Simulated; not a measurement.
**Si_Sn in SnO2 (P4_2/mnm), charge 0**

How does the lattice of SnO2 (P4_2/mnm) respond to Si_Sn at charge 0, and which states lie at the filling edge? The model is a cell of 72 host atoms with 1 Sn taken out and 1 Si put in.

Program: an electronic-structure code. Level of theory: plane-wave PAW DFT, r2SCAN; relaxation and single points of a defect supercell. Results are calculated unless marked as measured.

## 1. The starting structure

The cell holds 72 atoms: 23 Sn, 48 O and 1 Si. Its edges and angles: a = 9.516 Å, b = 9.516 Å, c = 9.602 Å, α = 90.0°, β = 90.0°, γ = 90.0°. It derives from SnO2 (space group P4_2/mnm). Nearest the centre at fractional (0.500, 0.500, 0.667): Si68 at 0.00 Å, O71 at 2.06 Å, O18 at 2.06 Å, O28 at 2.07 Å, O45 at 2.07 Å, O34 at 2.07 Å, O51 at 2.07 Å, Sn62 at 3.20 Å.

Coordinates:

```xyz
72
Lattice="9.5155 0.0000 0.0000 0.0000 9.5155 0.0000 0.0000 0.0000 9.6020" Properties=species:S:1:pos:R:3 pbc="T T T"
Sn    2.3789    2.3789    1.6003
Sn    0.0000    0.0000    0.0000
O     0.9233    3.8345    1.6003
O     3.8345    0.9233    1.6003
O     1.4556    1.4556    0.0000
O     3.3022    3.3022    0.0000
Sn    2.3789    2.3789    4.8010
Sn    0.0000    0.0000    3.2007
O     0.9233    3.8345    4.8010
O     3.8345    0.9233    4.8010
O     1.4556    1.4556    3.2007
O     3.3022    3.3022    3.2007
Sn    2.3789    2.3789    8.0017
Sn    0.0000    0.0000    6.4014
O     0.9233    3.8345    8.0017
O     3.8345    0.9233    8.0017
O     1.4556    1.4556    6.4014
O     3.3022    3.3022    6.4014
Sn    2.3789    7.1366    1.6003
Sn    0.0000    4.7578    0.0000
O     0.9233    8.5922    1.6003
O     3.8345    5.6810    1.6003
O     1.4556    6.2134    0.0000
O     3.3022    8.0599    0.0000
Sn    2.3789    7.1366    4.8010
Sn    0.0000    4.7578    3.2007
O     0.9233    8.5922    4.8010
O     3.8345    5.6810    4.8010
O     1.4556    6.2134    3.2007
O     3.3022    8.0599    3.2007
Sn    2.3789    7.1366    8.0017
Sn    0.0000    4.7578    6.4014
O     0.9233    8.5922    8.0017
O     3.8345    5.6810    8.0017
O     1.4556    6.2134    6.4014
O     3.3022    8.0599    6.4014
Sn    7.1366    2.3789    1.6003
Sn    4.7578    0.0000    0.0000
O     5.6810    3.8345    1.6003
O     8.5922    0.9233    1.6003
O     6.2134    1.4556    0.0000
O     8.0599    3.3022    0.0000
Sn    7.1366    2.3789    4.8010
Sn    4.7578    0.0000    3.2007
O     5.6810    3.8345    4.8010
O     8.5922    0.9233    4.8010
O     6.2134    1.4556    3.2007
O     8.0599    3.3022    3.2007
Sn    7.1366    2.3789    8.0017
Sn    4.7578    0.0000    6.4014
O     5.6810    3.8345    8.0017
O     8.5922    0.9233    8.0017
O     6.2134    1.4556    6.4014
O     8.0599    3.3022    6.4014
Sn    7.1366    7.1366    1.6003
Sn    4.7578    4.7578    0.0000
O     5.6810    8.5922    1.6003
O     8.5922    5.6810    1.6003
O     6.2134    6.2134    0.0000
O     8.0599    8.0599    0.0000
Sn    7.1366    7.1366    4.8010
Sn    4.7578    4.7578    3.2007
O     5.6810    8.5922    4.8010
O     8.5922    5.6810    4.8010
O     6.2134    6.2134    3.2007
O     8.0599    8.0599    3.2007
Sn    7.1366    7.1366    8.0017
Si    4.7578    4.7578    6.4014
O     5.6810    8.5922    8.0017
O     8.5922    5.6810    8.0017
O     6.2134    6.2134    6.4014
O     8.0599    8.0599    6.4014
```

Screening for the image-charge correction: ε∞ = (4.60, 4.60, 4.91), ε0 = (13.48, 13.48, 10.42), from a response run on this crystal (DFPT, PBEsol) at that run's own cell.

The cell's shortest repeat is 9.5 Å.

## 2. Geometry, r2SCAN

Each atom starts 0.05 Å or so off its site in a random direction: a symmetric start keeps its symmetry, and would miss off-centre moves and Jahn–Teller distortions. Forces are taken at one point at (¼, ¼, ¼).

File q0.relax/input.yaml:

```yaml
crystal:
  lattice:
    - [4.75775154, 0.0, 0.0]
    - [0.0, 4.75775154, 0.0]
    - [0.0, 0.0, 3.20068146]
  atoms:
    - { symbol: Sn, position: [0.5, 0.5, 0.5] }
    - { symbol: Sn, position: [0.0, 0.0, 0.0] }
    - { symbol: O, position: [0.19405723, 0.80594277, 0.5] }
    - { symbol: O, position: [0.80594277, 0.19405723, 0.5] }
    - { symbol: O, position: [0.30594277, 0.30594277, 0.0] }
    - { symbol: O, position: [0.69405723, 0.69405723, 0.0] }
  supercell: [2, 2, 3]
  defects: [{ substitution: { at: 67, symbol: Si } }]
basis:
  ecutwfc: 500
  xc_grid: 2
hamiltonian:
  xc: r2scan
  pseudopotentials: { kind: paw, paw: { folder: soft_1 } }
kpoints:
  mp_grid: { grid: [1, 1, 1], shift: [0.25, 0.25, 0.25] }
scf:
  occupations: { method: fixed }
  max_iter: 100
output:
  forces: true
  charged_corrections: { epsilon: [4.6, 4.6, 4.91], static_epsilon: [13.48, 13.48, 10.42] }
relax:
  f_tol: 0.02
  max_steps: 80
  random_displacement: { amplitude: 0.05, seed: 876 }
checkpoint:
  write: "../q0.relax.run"
  compress: false
  write_wavefunctions: true
  write_every: 100000
```

Launch:

```console
> dft run input.yaml --threads 4 --pin off --max-ram 15073MiB --backend cpu --events-out ev --progress --plain --runs-dir out
```

Numbers of over 12 decimals in the logs are rounded to 6 here.

Output:

```text
[... repeated set-up lines and file paths are left out, and long positions are rounded to six places ...]
Engine: dft, aarch64-unknown-linux-gnu
Pseudopotentials: kind: paw
Pseudopotential: Sn, paw, valence charge 14, recommended cutoff 500 eV (meta_gga), soft_1/Sn.paw
Pseudopotential: O, paw, valence charge 6, recommended cutoff 500 eV (meta_gga), soft_1/O.paw
Pseudopotential: Si, paw, valence charge 4, recommended cutoff 500 eV (meta_gga), soft_1/Si.paw
Functional definition: r2SCAN
  parameter k0 = 0.174
  parameter k1 = 0.065
  parameter a1 = 4.9479
  exchange = r2scan_x(k0 = k0, k1 = k1, a1 = a1)
  correlation = r2scan_c
Crystal: 72 atoms, lattice volume = 869.415 Å³
Basis set: ecut = 500 eV, 22119 PW (Γ), exchange–correlation on 144×144×144 points (8 copies of the dense FFT grid, shifted against one another)
Bands: 379, of which v1, the nominal top of the filled ones, is band 307 counted from 1 (306 counted from 0)
Symmetry: 1 space group operations
k-points: 1
Non-local potential: Sn, projectors of the file, l = 0: 2, l = 1: 2, l = 2: 2, l = 3: 1
Non-local potential: O, projectors of the file, l = 0: 2, l = 1: 2, l = 2: 1
Non-local potential: Si, projectors of the file, l = 0: 2, l = 1: 2, l = 2: 1
PAW form: soft (Blöchl's): semilocal exchange-correlation on the pseudo side does not see the compensation charge
PAW frozen core: Sn, regenerated for the run's functional (the file was generated under x = pbe(κ = 0.804, μ = 0.219515), c = pbe(β = 0.066725))
PAW frozen core: O, regenerated for the run's functional (the file was generated under x = pbe(κ = 0.804, μ = 0.219515), c = pbe(β = 0.066725))
PAW frozen core: Si, regenerated for the run's functional (the file was generated under x = pbe(κ = 0.804, μ = 0.219515), c = pbe(β = 0.066725))
PAW one-centre angular grid: Sn, 590 points (default); XC on 160 Gauss nodes
PAW one-centre angular grid: O, 302 points (default); XC on 160 Gauss nodes
PAW one-centre angular grid: Si, 302 points (default); XC on 160 Gauss nodes
Initial density: superposition of atomic densities (chi_scale 0.1, normalization cell, long waves kept (reshape's long-wave potential 0.22 eV rms))
Initial wavefunctions: pseudopotential atomic-orbital guess
Functional: x = r2scan, c = r2scan; τ floored in thin density (d = 2e-4 eV/Å³)
SCF iter   1: F=—  HF=-166833.490901 eV  |F-HF|=—  |Δ(HF+E_count)|=         —  Δρ=8.40e-2  dr2=5.25e1  dr2_τ=6.18e0  ethr=3.10e-3  ⟨swp⟩=4.0  Hψ=1211  notcnv=0  defer=69
preconditioner: auto → Resta (q_TF=auto, 2.575 Å⁻¹)  ε∞=3.2  [insulator: Δε(μ)=2.598 eV  Ē_g=20.969 eV  n_scr=250 (ndim 8)  ℏωp=31.2 eV  f_vac=0.000  ε∞_Penn≈3.2]
SCF iter   2: F=—  HF=-166827.620868 eV  |F-HF|=—  |Δ(HF+E_count)|=    5.87e0  Δρ=4.11e-2  dr2=8.19e0  dr2_τ=8.19e-1  ethr=3.10e-3  ⟨swp⟩=2.0  Hψ=605  notcnv=0  defer=68
SCF iter   3: F=—  HF=-166829.022400 eV  |F-HF|=—  |Δ(HF+E_count)|=    1.40e0  Δρ=1.37e-2  dr2=1.25e0  dr2_τ=9.66e-2  ethr=1.33e-3  ⟨swp⟩=3.0  Hψ=454  notcnv=0  defer=69
SCF iter   4: F=—  HF=-166829.132490 eV  |F-HF|=—  |Δ(HF+E_count)|=   1.10e-1  Δρ=2.91e-3  dr2=4.26e-2  dr2_τ=6.66e-3  ethr=2.04e-4  ⟨swp⟩=3.0  Hψ=509  notcnv=0  defer=70
SCF iter   5: F=—  HF=-166829.149967 eV  |F-HF|=—  |Δ(HF+E_count)|=   1.75e-2  Δρ=1.01e-3  dr2=5.92e-3  dr2_τ=8.25e-4  ethr=6.94e-6  ⟨swp⟩=3.0  Hψ=500  notcnv=0  defer=70
SCF iter   6: F=—  HF=-166829.151576 eV  |F-HF|=—  |Δ(HF+E_count)|=   1.61e-3  Δρ=4.25e-4  dr2=1.08e-3  dr2_τ=1.38e-4  ethr=9.65e-7  ⟨swp⟩=2.0  Hψ=567  notcnv=0  defer=70
SCF iter   7: F=—  HF=-166829.151674 eV  |F-HF|=—  |Δ(HF+E_count)|=   9.82e-5  Δρ=9.47e-5  dr2=5.63e-5  dr2_τ=5.30e-6  ethr=1.76e-7  ⟨swp⟩=2.0  Hψ=492  notcnv=0  defer=70
SCF iter   8: F=—  HF=-166829.151697 eV  |F-HF|=—  |Δ(HF+E_count)|=   2.24e-5  Δρ=4.12e-5  dr2=1.13e-5  dr2_τ=1.44e-6  ethr=1.63e-9  ⟨swp⟩=5.0  Hψ=1224  notcnv=0
SCF iter   9: F=-166829.151696 eV  HF=-166829.151696 eV  |F-HF|=2.21e-7  |Δ(HF+E_count)|=   9.22e-7  Δρ=8.32e-6  dr2=4.12e-7  dr2_τ=3.61e-8  ethr=1.63e-9  ⟨swp⟩=4.0  Hψ=1098  notcnv=0
SCF 1 converged in 9 iterations: F = -166829.151696 eV  dr2 = 4.12e-7
  greatest PAW one-centre occupation: 0.995 electrons in one spin orbital (limit 2), on the Sn atom at site 54 (counted from 0), in its partial waves of l = 2
relax step   1: F+E_penalty+E_count = -166829.15169600 eV  Δ(F+E_penalty+E_count) = +0.000e0 eV  max|allowed force component| = 2.790e0 eV/Å  Δτ_max = 0.0000 Å  (9 SCF iters, dr2 threshold 1.00e-5 eV, accepted)
[... the SCF cycles and remarks between the steps are left out from here to the last step ...]
relax step   2: F+E_penalty+E_count = -166832.09906868 eV  Δ(F+E_penalty+E_count) = -2.947e0 eV  max|allowed force component| = 1.278e0 eV/Å  Δτ_max = 0.1949 Å  (7 SCF iters, dr2 threshold 1.00e-4 eV, accepted)
relax step   3: F+E_penalty+E_count = -166832.69886429 eV  Δ(F+E_penalty+E_count) = -5.998e-1 eV  max|allowed force component| = 3.206e-1 eV/Å  Δτ_max = 0.0741 Å  (6 SCF iters, dr2 threshold 1.00e-4 eV, accepted)
relax step   4: F+E_penalty+E_count = -166832.73344969 eV  Δ(F+E_penalty+E_count) = -3.459e-2 eV  max|allowed force component| = 5.996e-2 eV/Å  Δτ_max = 0.0265 Å  (6 SCF iters, dr2 threshold 6.47e-6 eV, accepted)
relax step   5: F+E_penalty+E_count = -166832.73483090 eV  Δ(F+E_penalty+E_count) = -1.381e-3 eV  max|allowed force component| = 2.744e-2 eV/Å  Δτ_max = 0.0106 Å  (7 SCF iters, accepted)
SCF iter   1: F=—  HF=-166832.733872 eV  |F-HF|=—  |Δ(HF+E_count)|=         —  Δρ=1.94e-4  dr2=1.77e-4  dr2_τ=1.69e-3  ethr=2.72e-7  ⟨swp⟩=4.0  Hψ=780  notcnv=0  defer=70
SCF iter   2: F=—  HF=-166832.733984 eV  |F-HF|=—  |Δ(HF+E_count)|=   1.12e-4  Δρ=9.94e-5  dr2=4.60e-5  dr2_τ=3.15e-6  ethr=2.88e-8  ⟨swp⟩=2.0  Hψ=699  notcnv=0  defer=68
SCF iter   3: F=—  HF=-166832.735050 eV  |F-HF|=—  |Δ(HF+E_count)|=   1.07e-3  Δρ=3.29e-5  dr2=7.38e-6  dr2_τ=1.10e-6  ethr=7.50e-9  ⟨swp⟩=2.0  Hψ=596  notcnv=0  defer=68
SCF iter   4: F=—  HF=-166832.735051 eV  |F-HF|=—  |Δ(HF+E_count)|=   5.10e-7  Δρ=1.32e-5  dr2=9.56e-7  dr2_τ=1.46e-7  ethr=1.20e-9  ⟨swp⟩=2.0  Hψ=503  notcnv=0  defer=68
SCF iter   5: F=-166832.735051 eV  HF=-166832.735051 eV  |F-HF|=2.51e-8  |Δ(HF+E_count)|=   1.88e-7  Δρ=3.40e-6  dr2=7.83e-8  dr2_τ=7.75e-9  ethr=1.63e-11  ⟨swp⟩=3.0  Hψ=1430  notcnv=0
SCF 6 converged in 5 iterations: F = -166832.735051 eV  dr2 = 7.83e-8
relax step   6: F+E_penalty+E_count = -166832.73505100 eV  Δ(F+E_penalty+E_count) = -2.201e-4 eV  max|allowed force component| = 1.628e-3 eV/Å  Δτ_max = 0.0019 Å  (5 SCF iters, accepted)
NSCF: frozen V_eff on 1 k-points
the band table was solved once a step of the walk had ended and its energy, with any forces and stress, was formed, with the checks that follow a solve (1656 applications of the Hamiltonian). They found nothing against the state; [...]
iter 1 solved again at ethr=1.28e-11 eV; its pass at ethr=3.10e-3 eV (dr2=7.84e-8 eV) is discarded
SCF iter   1: F=—  HF=-166832.735051 eV  |F-HF|=—  |Δ(HF+E_count)|=         —  Δρ=3.40e-6  dr2=7.83e-8  dr2_τ=7.76e-9  ethr=1.28e-11  ⟨swp⟩=1.0  Hψ=1052  notcnv=0
SCF iter   2: F=-166832.735051 eV  HF=-166832.735051 eV  |F-HF|=1.69e-8  |Δ(HF+E_count)|=   2.08e-8  Δρ=1.99e-6  dr2=2.78e-8  dr2_τ=1.90e-9  ethr=1.27e-11  ⟨swp⟩=4.0  Hψ=981  notcnv=0
SCF 7 converged in 2 iterations: F = -166832.735051 eV  dr2 = 2.78e-8
NSCF: frozen V_eff on 1 k-points
the band table was solved once a step of the walk had ended and its energy, with any forces and stress, was formed, with the checks that follow a solve (1207 applications of the Hamiltonian). They found nothing against the state; [...]
SCF converged after 2 iterations
Free energy (F): -166832.735051 eV
Harris-Foulkes:  -166832.735051 eV  (|F-HF|=1.69e-8)
Internal energy: -166832.735051 eV  (E = F + TS)
E sigma→0 (E₀):  -166832.735051 eV
Fermi energy:    8.727370 eV
--- Per-component energies (eV) ---
  E_band       = -1958.005726
  E_kinetic    = 12111.638934
  E_local      = -37665.850112  (includes V_loc(G=0)·N_el)
  E_nonlocal   = 5842.127209
  E_hartree    = 17100.429595
  E_xc         = -6088.140155
  E_vxc        = -6872.397307  (∫ρ·V_xc dr)
  E_paw        = -109636.144994  (= ΣΔE_a)
  E_vpaw       = -10005.291491  (= ΣTr[D̂ρ^β])
  E_aug_tail   = 0.014676  (compensation charges beyond the density's cutoff)
  E_vtau       = 430.892816  (kinetic-family band-sum trace: ∫τ·v_τ [+ j·A + Jᵃ·Aᵃ] dr)
  E_ewald      = -48512.112984
  E_core_change = 15.302780  (= ΣΔE_core)
  E_smearing   = -0.000000  (= −TS)
  E_closure    = -0.000000  (closes the sum)
  Σ components = -166832.735051   (vs F -166832.735051, Δ=0.00e0)
--- Forces (eV/Å), atoms counted from 1 ---
  atom   1  Sn     0.00060447     0.00064227    -0.00011798
  atom   2  Sn    -0.00021122     0.00006983    -0.00092836
  [... 15 atoms left out ...]
  atom  18  O     -0.00102776    -0.00108044    -0.00010857
  [... 9 atoms left out ...]
  atom  28  O     -0.00099343     0.00044064     0.00047161
  [... 5 atoms left out ...]
  atom  34  O     -0.00088183     0.00094004    -0.00031624
  [... 10 atoms left out ...]
  atom  45  O      0.00111255    -0.00089121    -0.00035491
  [... 5 atoms left out ...]
  atom  51  O      0.00080927    -0.00089753    -0.00004983
  [... 1 atom left out ...]
  atom  53  O      0.00076873    -0.00095599    -0.00010688
  [... 2 atoms left out ...]
  atom  56  Sn     0.00050362    -0.00038507    -0.00145240
  [... 5 atoms left out ...]
  atom  62  Sn     0.00000044    -0.00003315     0.00135870
  [... 5 atoms left out ...]
  atom  68  Si    -0.00055913     0.00060250     0.00016021
  [... 2 atoms left out ...]
  atom  71  O      0.00126675     0.00081462    -0.00003080
  [... 1 atom left out ...]
  max |Σ_I F_I| component: 3.33e-4 eV/Å
--- Band table (eV) ---
  k-point 0: bands = ["-12.9424", "-12.9356", "-12.8812", "-12.8809", [... 371 left out ...] "20.5789", "20.6419", "20.6652", "20.7395"]
--- Relaxed structure (6 steps of the walk, 6 accepted, 0 SCFs on fresh bases) ---
  F+E_penalty+E_count = -166832.73505100 eV   max|allowed force component| = 1.628e-3 eV/Å
  atoms:
    - { symbol: Sn, position: [0.248694, 0.248811, 0.166765] }
    - { symbol: Sn, position: [-0.000115, 8.386636127831216e-6, -0.001408] }
    [... 15 atoms left out ...]
    - { symbol: O, position: [0.360098, 0.360221, 0.666734] }
    [... 9 atoms left out ...]
    - { symbol: O, position: [0.409961, 0.590088, 0.520868] }
    [... 5 atoms left out ...]
    - { symbol: O, position: [0.409816, 0.589941, 0.812633] }
    [... 10 atoms left out ...]
    - { symbol: O, position: [0.589956, 0.410079, 0.520878] }
    [... 5 atoms left out ...]
    - { symbol: O, position: [0.589820, 0.409941, 0.812631] }
    [... 1 atom left out ...]
    - { symbol: O, position: [0.654616, 0.149824, 0.666762] }
    [... 2 atoms left out ...]
    - { symbol: Sn, position: [0.499878, 0.500008, -0.006320] }
    [... 5 atoms left out ...]
    - { symbol: Sn, position: [0.499893, 0.500018, 0.339824] }
    [... 5 atoms left out ...]
    - { symbol: Si, position: [0.499893, 0.500005, 0.666751] }
    [... 2 atoms left out ...]
    - { symbol: O, position: [0.639675, 0.639805, 0.666768] }
    [... 1 atom left out ...]
```

Wall time 2.6 min (4 threads of Arm Neoverse V2, shared host); peak memory 2.7 GiB; 10 min of CPU time.

The steps of the relaxation:

| step | energy less that of the first step (eV) | largest force component (eV/Å) |
| --- | --- | --- |
| 1 | 0.0000 | 2.7901 |
| 2 | -2.9474 | 1.2782 |
| 3 | -3.5472 | 0.3206 |
| 4 | -3.5818 | 0.0600 |
| 5 | -3.5831 | 0.0274 |
| 6 | -3.5834 | 0.0016 |

The atoms that moved most (Å, from the sites as typed, ahead of the random displacement):

| atom | dx | dy | dz | length |
| --- | --- | --- | --- | --- |
| O45 | -0.066 | 0.068 | 0.200 | 0.221 |
| O51 | -0.068 | 0.066 | -0.200 | 0.221 |
| O34 | 0.066 | -0.068 | -0.200 | 0.221 |
| O28 | 0.068 | -0.066 | 0.200 | 0.221 |
| O71 | -0.125 | -0.125 | 0.000 | 0.177 |
| O18 | 0.125 | 0.125 | 0.000 | 0.177 |
| Sn13 | 0.053 | 0.053 | -0.023 | 0.078 |
| Sn67 | -0.053 | -0.053 | -0.023 | 0.078 |

The largest force component ends at 0.0016 eV/Å, within the tolerance of 0.02 eV/Å. The energy fell by 3.58 eV, counted from the randomly displaced start.

Neighbours of Si68 at the end:

| atom | distance (Å) |
| --- | --- |
| O45 | 1.852 |
| O51 | 1.852 |
| O34 | 1.852 |
| O28 | 1.852 |
| O18 | 1.881 |
| O71 | 1.881 |
| Sn62 | 3.139 |
| Sn56 | 3.139 |

(Part 1 of 2 ends here.)

[Logs are printed without paths, hosts, clocks, repeated set-up lines and the standing remarks that a program may print on its own settings, such as how far it seeks lower states.]

[Hosts, paths, dates, database ids (printed as entryN), source tags and the programs' standing remarks are cut or masked in the printed files.]

[A defect's name tells the site on which it was built; relaxed atoms can leave that site.]

[For some hosts the program warned that the k-mesh of the response run may be too coarse for force constants and the static dielectric constant; such warnings are not shown here.]
